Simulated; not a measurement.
Records of electronic-structure calculations.

Lattice dynamics of Ge (Fd-3m, 2 atoms in the cell). The structure is cubic, space group Fd-3m (No. 227). Conventional cell: a = 5.676 Å, b = 5.676 Å, c = 5.676 Å, α = 90.00°, β = 90.00°, γ = 90.00°. Ge has 4 Ge at 2.46 Å nearest. The calculation used DFT PBEsol, scalar-relativistic, plane waves, PAW, with cutoff 420 eV, 12×12×12 k-mesh, Methfessel-Paxton occupations, smearing width 0.15 eV in one of its runs. The space group after relaxation (within 0.01 Å) is Fd-3m. The volume per atom is 22.9 Å³ and the electronic character is no gap on this mesh. The highest optical mode at the zone centre (no LO-TO term) is 283 cm⁻¹ and the lowest optical zone-centre mode is 283 cm⁻¹. The imaginary modes at Γ (the only wavevector solved) are none. It took 3 runs, 14 s in all on 4 threads of AMD EPYC 7R43, shared host (the runs of this entry). The structure is stable against zone-centre distortions, since no mode there is imaginary; other wavevectors were not solved, so zone-boundary instabilities are untested. The optical modes at Γ form one degenerate level at 283 cm⁻¹. Where the functional closes the gap at Γ, the partly filled states at that one point of a Γ-centred mesh soften the zone-centre modes by up to a few per cent. With no gap, or one that is small against the smearing, the frequencies hang on the k mesh and the smearing, most of all near Kohn anomalies. These are harmonic frequencies at zero temperature: anharmonic shifts, linewidths and thermal expansion are left out.

[Hosts, paths, dates, database ids (printed as entryN), source tags and the programs' standing remarks are cut or masked in the printed files.]
